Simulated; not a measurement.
## Cubic perovskite-type KMgH3, displaced supercell (135 atoms): support functions against a reference

Aim: test how closely localised support functions follow the reference on cubic perovskite-type KMgH3, displaced supercell (135 atoms), and at what cost. A setting counts as converged where the r.m.s. difference of forces stays under 1 % of the r.m.s. force.

Method: Kohn-Sham DFT, PBE, PAW (set soft_2), plane waves.

## Step 1: Set-up

The cell holds 135 atoms: 27 K, 27 Mg and 81 H. Cell: a = 12.075 Å, b = 12.075 Å, c = 12.437 Å, α = 90.0°, β = 90.0°, γ = 90.0°. It derives from KMgH3 (cubic perovskite-type), repeated 3×3×3. Cubic perovskite-type KMgH3 (cell 4.025, 4.025, 4.025, 90, 90, 90), 3 x 3 x 3 conventional cells, uniaxial (z) strain +3 %; every coordinate displaced by a Gaussian of 0.02 Å.

Limits known from the start: The Brillouin zone is sampled at Γ only, in a cell whose shortest periodic width is 12 Å.

## Step 2: Plane-wave single point

This run is the reference for what follows, at a cutoff of 420 eV.

File input.yaml:

```yaml
crystal:
  lattice:
    - [12.075, 0.0, 0.0]
    - [0.0, 12.075, 0.0]
    - [0.0, 0.0, 12.43725]
  atoms:
    - { symbol: K, position: [0.9997, 0.99854, 0.99926] }
    - { symbol: Mg, position: [0.16485, 0.16389, 0.16572] }
    - { symbol: H, position: [0.168, 0.16742, 0.99816] }
    - { symbol: H, position: [0.9988, 0.16692, 0.16387] }
    - { symbol: H, position: [0.16476, 0.99992, 0.16785] }
    - { symbol: K, position: [0.00051, 0.99701, 0.33317] }
    - { symbol: Mg, position: [0.16608, 0.17021, 0.49988] }
    - { symbol: H, position: [0.16747, 0.16863, 0.33573] }
    - { symbol: H, position: [0.99807, 0.16574, 0.49902] }
    - { symbol: H, position: [0.16857, 0.99796, 0.50011] }
    - { symbol: K, position: [0.9979, 0.99926, 0.66561] }
    - { symbol: Mg, position: [0.16627, 0.16736, 0.83535] }
    - { symbol: H, position: [0.16881, 0.16435, 0.66705] }
    - { symbol: H, position: [0.00204, 0.1669, 0.8348] }
    - { symbol: H, position: [0.16457, 0.00109, 0.8313] }
    - { symbol: K, position: [0.00102, 0.33631, 0.00137] }
    - { symbol: Mg, position: [0.16722, 0.50016, 0.16596] }
    - { symbol: H, position: [0.16762, 0.50218, 0.99869] }
    - { symbol: H, position: [0.00335, 0.50043, 0.16536] }
    - { symbol: H, position: [0.16412, 0.33271, 0.16677] }
    - { symbol: K, position: [0.99948, 0.33373, 0.33243] }
    - { symbol: Mg, position: [0.17264, 0.50297, 0.50215] }
    - { symbol: H, position: [0.16896, 0.50052, 0.33446] }
    - { symbol: H, position: [0.99887, 0.49816, 0.49977] }
    - { symbol: H, position: [0.16794, 0.33226, 0.50022] }
    - { symbol: K, position: [0.00205, 0.33534, 0.66582] }
    - { symbol: Mg, position: [0.16596, 0.50147, 0.83396] }
    - { symbol: H, position: [0.16506, 0.50005, 0.66908] }
    - { symbol: H, position: [3.0e-05, 0.49996, 0.83257] }
    - { symbol: H, position: [0.16484, 0.33061, 0.83314] }
    - { symbol: K, position: [0.99695, 0.66696, 0.99927] }
    - { symbol: Mg, position: [0.16753, 0.83395, 0.16516] }
    [... 97 atom lines left out ...]
    - { symbol: H, position: [0.83358, 0.6646, 0.50103] }
    - { symbol: K, position: [0.66666, 0.66596, 0.66637] }
    - { symbol: Mg, position: [0.83223, 0.83226, 0.83395] }
    - { symbol: H, position: [0.83142, 0.83244, 0.66597] }
    - { symbol: H, position: [0.66849, 0.83298, 0.83011] }
    - { symbol: H, position: [0.83815, 0.66738, 0.83319] }
kpoints:
  mp_grid: { grid: [1, 1, 1] }
hamiltonian:
  xc: pbe
scf:
  occupations: { method: fixed }
output:
  forces: true
  stress: true
  populations: intrinsic
  dos:
    method: { smearing: { sigma: 0.1 } }
    de: 0.1
    projected: { site_lists: { H: [H], K: [K], Mg: [Mg] } }
  eigenvalues: true
  write_density: true
  write_potential: true
  volumetric_format: npy
  elf: true
```

Started as:

```
$ dft run input.yaml --threads 4 --pin off --max-ram 8192MiB --backend cpu --events-out ev --progress --plain --runs-dir out
```

Numbers of over 12 decimals in the logs are rounded to 6 here.

Log:

```text
Engine: dft, x86_64-unknown-linux-gnu
Pseudopotentials: kind: paw
Pseudopotential: K, paw, valence charge 9, recommended cutoff 420 eV (normal), K.paw
Pseudopotential: Mg, paw, valence charge 10, recommended cutoff 420 eV (normal), Mg.paw
Pseudopotential: H, paw, valence charge 1, recommended cutoff 420 eV (normal), H.paw
[... 5 lines on functional and potentials left out ...]
Crystal: 135 atoms, lattice volume = 1813.421 Å³
Basis set: ecut = 420 eV, 35441 PW (Γ), exchange–correlation on 162×162×180 points (8 copies of the dense FFT grid, shifted against one another)
Bands: 432, of which v1, the nominal top of the filled ones, is band 297 counted from 1 (296 counted from 0)
Symmetry: 1 space group operations
Space group: P1 (ITA 1), of the structure as read, at distance tolerance 1.2e-4 Å
k-points: 1
[... 7 lines on functional and potentials left out ...]
Initial density: superposition of atomic densities (neutral atoms: chi_scale 0, normalization atom), corrected by the library's trained network
Initial wavefunctions: pseudopotential atomic-orbital guess
Functional: x = pbe(κ = 0.804, μ = 0.219515), c = pbe(β = 0.066725)
SCF iter   1: F=—  HF=-94783.122199 eV  |F-HF|=—  |Δ(HF+E_count)|=         —  Δρ=4.50e-4  dr2=2.98e-3  ethr=1.77e-3  ⟨swp⟩=5.0  Hψ=1455  notcnv=0  defer=127
preconditioner: auto → Resta (q_TF=auto, 2.265 Å⁻¹)  ε∞=2.2  [insulator: Δε(μ)=3.530 eV  Ē_g=14.183 eV  n_scr=364 (ndim 8)  ℏωp=15.7 eV  f_vac=0.000  ε∞_Penn≈2.2]
SCF iter   2: F=—  HF=-94783.111030 eV  |F-HF|=—  |Δ(HF+E_count)|=   1.12e-2  Δρ=2.40e-4  dr2=6.12e-4  ethr=5.01e-7  ⟨swp⟩=3.0  Hψ=987  notcnv=0  defer=133
SCF iter   3: F=—  HF=-94783.111942 eV  |F-HF|=—  |Δ(HF+E_count)|=   9.12e-4  Δρ=1.06e-4  dr2=1.47e-4  ethr=1.03e-7  ⟨swp⟩=2.0  Hψ=602  notcnv=0  defer=127
SCF iter   4: F=—  HF=-94783.112371 eV  |F-HF|=—  |Δ(HF+E_count)|=   4.29e-4  Δρ=2.61e-5  dr2=8.62e-6  ethr=2.48e-8  ⟨swp⟩=2.0  Hψ=602  notcnv=0  defer=127
SCF iter   5: F=—  HF=-94783.113455 eV  |F-HF|=—  |Δ(HF+E_count)|=   1.08e-3  Δρ=9.11e-6  dr2=7.81e-7  ethr=1.45e-9  ⟨swp⟩=2.0  Hψ=602  notcnv=0  defer=127
SCF iter   6: F=-94783.113456 eV  HF=-94783.113455 eV  |F-HF|=1.53e-7  |Δ(HF+E_count)|=   4.80e-7  Δρ=3.46e-6  dr2=8.82e-8  ethr=1.68e-11  ⟨swp⟩=28.0  Hψ=5149  notcnv=0
SCF 1 converged in 6 iterations: F = -94783.113456 eV  dr2 = 8.82e-8
  greatest PAW one-centre occupation: 1.000 electrons in one spin orbital (limit 2), on the Mg atom at site 116 (counted from 0), in its partial waves of l = 0
SCF converged after 6 iterations
Free energy (F): -94783.113456 eV
Harris-Foulkes:  -94783.113455 eV  (|F-HF|=1.53e-7)
Internal energy: -94783.113456 eV  (E = F + TS)
E sigma→0 (E₀):  -94783.113456 eV
Fermi energy:    2.753962 eV
--- Per-component energies (eV) ---
  E_band       = -12916.269935
  E_kinetic    = 10010.558066
  E_local      = -61636.187802  (includes V_loc(G=0)·N_el)
  E_nonlocal   = 3021.066473
  E_hartree    = 21849.346521
  E_xc         = -5175.742554
  E_vxc        = -6422.415188  (∫ρ·V_xc dr)
  E_paw        = -29044.343117  (= ΣΔE_a)
  E_vpaw       = -1587.855009  (= ΣTr[D̂ρ^β])
  E_aug_tail   = -0.093530  (compensation charges beyond the density's cutoff)
  E_ewald      = -33807.717512
  E_smearing   = -0.000000  (= −TS)
  E_closure    = 0.000000  (closes the sum)
  Σ components = -94783.113456   (vs F -94783.113456, Δ=0.00e0)
--- Forces (eV/Å), atoms counted from 1 ---
  atom   1  K      0.00735432     0.06349357    -0.02613213
  atom   2  Mg     0.08467678     0.16797132     0.06107128
  atom   3  H     -0.00257540    -0.03332278     0.09750353
  atom   4  H      0.05381232    -0.02770049     0.06135293
  atom   5  H      0.01216261     0.01168638    -0.00548928
  atom   6  K     -0.06110037     0.10822560    -0.02847983
  atom   7  Mg     0.04503168    -0.26458808     0.01526768
  atom   8  H     -0.04493128    -0.04482155    -0.07285349
  atom   9  H      0.07123372     0.01086222     0.03070199
  atom  10  H     -0.08002916     0.17894083    -0.01372020
  atom  11  K      0.07524724     0.02407925     0.05806071
  atom  12  Mg     0.01995829    -0.09987017    -0.11850325
  atom  13  H     -0.05353859     0.06932028    -0.04539637
  atom  14  H     -0.13923482    -0.02246449    -0.03510180
[...]
atom 134  H     -0.14442402    -0.01494387     0.07262299
  atom 135  H     -0.07968501    -0.01534618     0.00794634
  max |Σ_I F_I| component: 1.01e-4 eV/Å
--- Stress (GPa, compression-positive) ---
       -0.531446       0.001166      -0.001137
        0.001166      -0.529673       0.000896
       -0.001137       0.000896      -1.768322
  P = ⅓ Tr σ = -0.9431 GPa (-9.431 kbar)
--- Band table (eV) ---
  k-point 0: bands = ["-71.5778", "-71.5699", "-71.5605", "-71.5531", [... 416 levels ...], "11.4192", "11.4302", "11.4537", "11.4680", "11.4846", "11.4869", "11.5001", "11.5098", "11.5335", "11.5395", "11.6430", "11.6602"]
--- intrinsic populations: 135 sites ---
  site symbol       q [e]
     0      K      8.3290
     1     Mg      8.5941
     2      H      1.6931
[...]
134      H      1.6938
  spilling = 0.000000 (of n_electrons = 594.000000)
```

Wall time 13 s (4 threads of Intel Xeon 6975P-C (Granite Rapids), shared host); peak memory 2.4 GiB.

The column dr2 measures how far the density is from self-consistency, as an energy; F and HF (Harris–Foulkes) agree once it is small.

The run gave:

- free energy: -94783.1135 eV
- free energy per atom: -702.0971 eV/atom
- SCF cycles: 6
- pressure: -0.9431 GPa
- r.m.s. force component: 0.07824 eV/Å
- longest force: 0.4704 eV/Å
- Fermi energy: 2.754 eV
- gap (highest filled to lowest empty level): 3.527 eV

The r.m.s. force component of 0.078 eV/Å sets the scale for the differences below.

## Step 3: Support functions low

The cell is solved in localised support functions.

This step: Kohn-Sham DFT, PBE, PAW (set soft_2), localised support functions (low).

input.yaml, the sections that differ from step 2:

```yaml
scf:
  occupations: { method: fixed }
  eigensolver: { kind: { support_functions: { accuracy: low } } }
  max_iter: 150
output:
  forces: true
  eigenvalues: true
# crystal, kpoints, hamiltonian: as in step 2
```

Log:

```text
Warning: scf.eigensolver.kind.support_functions: disabling space-group detection — the functions' gradient is summed over unrotated k-points, so no spatial operation reduces the k-mesh or symmetrises the density; time reversal is kept, so that k and −k are solved as one point where they differ and the mesh holds both, and exact exchange and, on two spinor components, a DFT+U term hold to it where the run has them: [...]
settings of this run that can trade accuracy for cost: scf.eigensolver.kind.support_functions; scf.eigensolver.kind.support_functions.accuracy: low [...]
[...]
Crystal: 135 atoms, lattice volume = 1813.421 Å³
Basis set: ecut = 420 eV, 35441 PW (Γ), exchange–correlation on 162×162×180 points (8 copies of the dense FFT grid, shifted against one another)
Bands: 357, of which v1, the nominal top of the filled ones, is band 297 counted from 1 (296 counted from 0)
Symmetry: 1 space group operations
k-points: 1
[...]
SCF iter   1: F=—  HF=-94788.770355 eV  |F-HF|=—  |Δ(HF+E_count)|=         —  Δρ=6.97e-2  dr2=8.45e1  ethr=1.00e-1
[...]
SCF iter   9: F=—  HF=-94783.264422 eV  |F-HF|=—  |Δ(HF+E_count)|=   3.48e-3  Δρ=1.11e-5  dr2=1.12e-6  ethr=2.33e-9  κ⁻¹=4.0e-8(r=7)
SCF iter  10: F=-94783.266810 eV  HF=-94783.266810 eV  |F-HF|=6.38e-7  |Δ(HF+E_count)|=   2.39e-3  Δρ=6.78e-6  dr2=3.11e-7  ethr=1.89e-10
SCF 1 converged in 10 iterations: F = -94783.288690 eV  dr2 = 3.11e-7
[...]
SCF converged after 10 iterations
Stability not checked: this state was not tested for a lower state beside it, because the mixer in use, unlike msr1, does not test its closes by its own steps (another_mixer; see scf.mixing.algorithm and scf.lower_state_search)
Free energy (F): -94783.288690 eV
[...]
Internal energy: -94783.288690 eV  (E = F + TS)
E sigma→0 (E₀):  -94783.288690 eV
Fermi energy:    2.753366 eV
[...]
Σ components = -94783.288690   (vs F -94783.288690, Δ=0.00e0)
--- Forces (eV/Å), atoms counted from 1 ---
  atom   1  K      0.00726134     0.06363659    -0.02612917
  atom   2  Mg     0.08516179     0.16868818     0.06127162
  atom   3  H     -0.00265136    -0.03331422     0.09753271
  atom   4  H      0.05393549    -0.02760610     0.06125311
[...]
atom 135  H     -0.07941133    -0.01536727     0.00804199
  max |Σ_I F_I| component: 9.73e-3 eV/Å
--- Band table (eV) ---
[...]
```

Run time: 43 s. Hardware: 4 threads; peak memory 2.9 GiB; 2.8 min of CPU time.

The program notes that the band table was not solved further than the SCF left it and it switched symmetry off.

Keys that differ from the reference: support_functions.accuracy = "low" and scf.max_iter = 150.

Forces differ from the reference by 0.26 meV/Å r.m.s., 0.33 % of their size, within a tolerance of 1 %; the energy by -1.3 meV/atom. It took 43 s and 10 cycles; the reference's time can't be set against it, since the two runs asked for unlike analyses.

## Step 4: Support functions medium

With localised support functions most steps grow linearly with size, though the diagonalisation grows faster unless the density matrix is cut; this run measures error and cost at this size.

This step: Kohn-Sham DFT, PBE, PAW (set soft_2), localised support functions (medium).

input.yaml, the sections that differ from step 3:

```yaml
scf:
  occupations: { method: fixed }
  eigensolver: { kind: { support_functions: { accuracy: medium } } }
  max_iter: 150
# crystal, kpoints, hamiltonian, output: as in step 3
```

Log:

```text
[...]
Crystal: 135 atoms, lattice volume = 1813.421 Å³
Basis set: ecut = 420 eV, 35441 PW (Γ), exchange–correlation on 162×162×180 points (8 copies of the dense FFT grid, shifted against one another)
Bands: 357, of which v1, the nominal top of the filled ones, is band 297 counted from 1 (296 counted from 0)
Symmetry: 1 space group operations
k-points: 1
[...]
SCF iter   1: F=—  HF=-94788.770355 eV  |F-HF|=—  |Δ(HF+E_count)|=         —  Δρ=6.97e-2  dr2=8.45e1  ethr=1.00e-1
[...]
SCF iter   9: F=—  HF=-94783.264422 eV  |F-HF|=—  |Δ(HF+E_count)|=   3.48e-3  Δρ=1.11e-5  dr2=1.12e-6  ethr=2.33e-9  κ⁻¹=4.0e-8(r=7)
SCF iter  10: F=-94783.266810 eV  HF=-94783.266810 eV  |F-HF|=6.38e-7  |Δ(HF+E_count)|=   2.39e-3  Δρ=6.78e-6  dr2=3.11e-7  ethr=1.89e-10
SCF 1 converged in 10 iterations: F = -94783.288690 eV  dr2 = 3.11e-7
[...]
SCF converged after 10 iterations
[...]
Free energy (F): -94783.288690 eV
[...]
Internal energy: -94783.288690 eV  (E = F + TS)
E sigma→0 (E₀):  -94783.288690 eV
Fermi energy:    2.753366 eV
[...]
Σ components = -94783.288690   (vs F -94783.288690, Δ=0.00e0)
--- Forces (eV/Å), atoms counted from 1 ---
  atom   1  K      0.00726134     0.06363659    -0.02612917
  atom   2  Mg     0.08516179     0.16868818     0.06127162
  atom   3  H     -0.00265136    -0.03331422     0.09753271
  atom   4  H      0.05393549    -0.02760610     0.06125311
[...]
atom 135  H     -0.07941133    -0.01536727     0.00804199
  max |Σ_I F_I| component: 9.73e-3 eV/Å
--- Band table (eV) ---
[...]
```

It took 43 s on 4 threads; peak memory 2.9 GiB; 2.8 min of CPU time.

Keys that differ from the reference: support_functions.accuracy = "medium" and scf.max_iter = 150.

Forces differ from the reference by 0.26 meV/Å r.m.s., 0.33 % of their size, within a tolerance of 1 %; the energy by -1.3 meV/atom. It took 43 s and 10 cycles; the reference's time can't be set against it, since the two runs asked for unlike analyses.

## Step 5: Support functions medium, spacing 0.427 Å

The grid spacing sets how fine a wave the support functions can hold.

input.yaml, the sections that differ from step 4:

```yaml
scf:
  occupations: { method: fixed }
  eigensolver: { kind: { support_functions: { accuracy: medium, spacing: 0.427 } } }
  max_iter: 150
# crystal, kpoints, hamiltonian, output: as in step 4
```

Log:

```text
[...]
Crystal: 135 atoms, lattice volume = 1813.421 Å³
Basis set: ecut = 420 eV, 35441 PW (Γ), exchange–correlation on 162×162×180 points (8 copies of the dense FFT grid, shifted against one another)
Bands: 357, of which v1, the nominal top of the filled ones, is band 297 counted from 1 (296 counted from 0)
Symmetry: 1 space group operations
k-points: 1
[...]
SCF iter   1: F=—  HF=-94737.854743 eV  |F-HF|=—  |Δ(HF+E_count)|=         —  Δρ=7.66e-2  dr2=8.71e1  ethr=1.00e-1
[...]
SCF iter  14: F=-94748.902664 eV  HF=-94748.902664 eV  |F-HF|=8.43e-9  |Δ(HF+E_count)|=   1.33e-3  Δρ=1.45e-6  dr2=3.37e-8  ethr=4.04e-12
SCF 1 converged in 14 iterations: F = -94748.927827 eV  dr2 = 3.37e-8
[...]
SCF converged after 14 iterations
[...]
Free energy (F): -94748.927827 eV
[...]
Internal energy: -94748.927827 eV  (E = F + TS)
E sigma→0 (E₀):  -94748.927827 eV
Fermi energy:    2.810838 eV
[...]
--- Forces (eV/Å), atoms counted from 1 ---
  atom   1  K      0.00515254     0.04237390    -0.02372097
  atom   2  Mg    -0.52840091    -0.73856026    -0.39772572
  atom   3  H     -0.01361471    -0.03981718     0.08313975
  atom   4  H      0.04772731    -0.02840823     0.09009841
  atom   5  H      0.03329564     0.01620273    -0.01605520
  atom   6  K     -0.05568333     0.06186041    -0.02869843
  atom   7  Mg    -0.16361821     0.83302014    -0.04564319
  atom   8  H     -0.05204282    -0.06430359    -0.05693912
  atom   9  H      0.05767915     0.01857319     0.04069444
  atom  10  H     -0.09698526     0.16097062    -0.01275800
  atom  11  K      0.04097221     0.01432480     0.06349080
  atom  12  Mg    -0.12015038     0.14617772     0.82735085
  atom  13  H     -0.07521813     0.08855990    -0.04236396
  atom  14  H     -0.12427797    -0.02326662    -0.04906834
[...]
atom 134  H     -0.13120718    -0.01058546     0.10484911
  atom 135  H     -0.12324903    -0.01077180     0.01095613
  max |Σ_I F_I| component: 5.75e0 eV/Å
--- Band table (eV) ---
[...]
```

Wall time 31 s (4 threads); peak memory 2 GiB.

The program notes that the forces don't sum to zero within tolerance and the grid leaves an egg-box force.

Forces differ from the reference by 292 meV/Å r.m.s., 374 % of their size, far over a tolerance of 1 %; the energy by +253 meV/atom and the gap by -0.040 eV. It took 31 s and 14 cycles; the reference's time can't be set against it, since the two runs asked for unlike analyses. The setting is coarser than the default on purpose.

## Step 6: Support functions medium, spacing 0.356 Å

The grid spacing sets how fine a wave the support functions can hold.

input.yaml, the sections that differ from step 5:

```yaml
scf:
  occupations: { method: fixed }
  eigensolver: { kind: { support_functions: { accuracy: medium, spacing: 0.356 } } }
  max_iter: 150
# crystal, kpoints, hamiltonian, output: as in step 5
```

Log:

```text
[...]
Crystal: 135 atoms, lattice volume = 1813.421 Å³
Basis set: ecut = 420 eV, 35441 PW (Γ), exchange–correlation on 162×162×180 points (8 copies of the dense FFT grid, shifted against one another)
Bands: 357, of which v1, the nominal top of the filled ones, is band 297 counted from 1 (296 counted from 0)
Symmetry: 1 space group operations
k-points: 1
[...]
SCF iter   1: F=—  HF=-94783.920060 eV  |F-HF|=—  |Δ(HF+E_count)|=         —  Δρ=6.92e-2  dr2=8.32e1  ethr=1.00e-1
[...]
SCF iter  15: F=-94780.752024 eV  HF=-94780.752024 eV  |F-HF|=2.02e-9  |Δ(HF+E_count)|=   3.34e-4  Δρ=4.96e-7  dr2=2.02e-9  ethr=1.00e-12
SCF 1 converged in 15 iterations: F = -94780.758519 eV  dr2 = 2.02e-9
[...]
SCF converged after 15 iterations
[...]
Free energy (F): -94780.758519 eV
[...]
Internal energy: -94780.758519 eV  (E = F + TS)
E sigma→0 (E₀):  -94780.758519 eV
Fermi energy:    2.770085 eV
[...]
--- Forces (eV/Å), atoms counted from 1 ---
  atom   1  K      0.00397063     0.04208917    -0.04072562
  atom   2  Mg     0.08125909     0.16523890     0.05601978
  atom   3  H     -0.00124786    -0.03335707     0.08915814
  atom   4  H      0.05187950    -0.02787058     0.05677764
  atom   5  H      0.01128370     0.01274660    -0.00311931
  atom   6  K     -0.05416306     0.06406951    -0.03201022
  atom   7  Mg     0.04429010    -0.26215300     0.01420682
  atom   8  H     -0.04460249    -0.04392724    -0.06427862
  atom   9  H      0.06633338     0.01017385     0.02905199
  atom  10  H     -0.07900609     0.17188918    -0.01326213
  atom  11  K      0.04259272     0.01385562     0.03728355
  atom  12  Mg     0.01833407    -0.09692725    -0.10807421
  atom  13  H     -0.05264581     0.06740226    -0.04474108
  atom  14  H     -0.13469810    -0.02235984    -0.03256235
[...]
atom 134  H     -0.13999043    -0.01524859     0.06750655
  atom 135  H     -0.07692100    -0.01317647     0.00774977
  max |Σ_I F_I| component: 5.30e-2 eV/Å
--- Band table (eV) ---
[...]
```

Elapsed: 46 s, on 4 threads; peak memory 2.4 GiB.

Forces differ from the reference by 11 meV/Å r.m.s., 14 % of their size, far over a tolerance of 1 %; the energy by +17 meV/atom and the gap by -0.015 eV. It took 46 s and 15 cycles; the reference's time can't be set against it, since the two runs asked for unlike analyses. The setting is coarser than the default on purpose.

[end of part 1 of 2]

[Logs are printed without paths, hosts, clocks, repeated set-up lines and the standing remarks that a program may print on its own settings, such as how far it seeks lower states.]

[Hosts, paths, dates, database ids (printed as entryN), source tags and the programs' standing remarks are cut or masked in the printed files.]
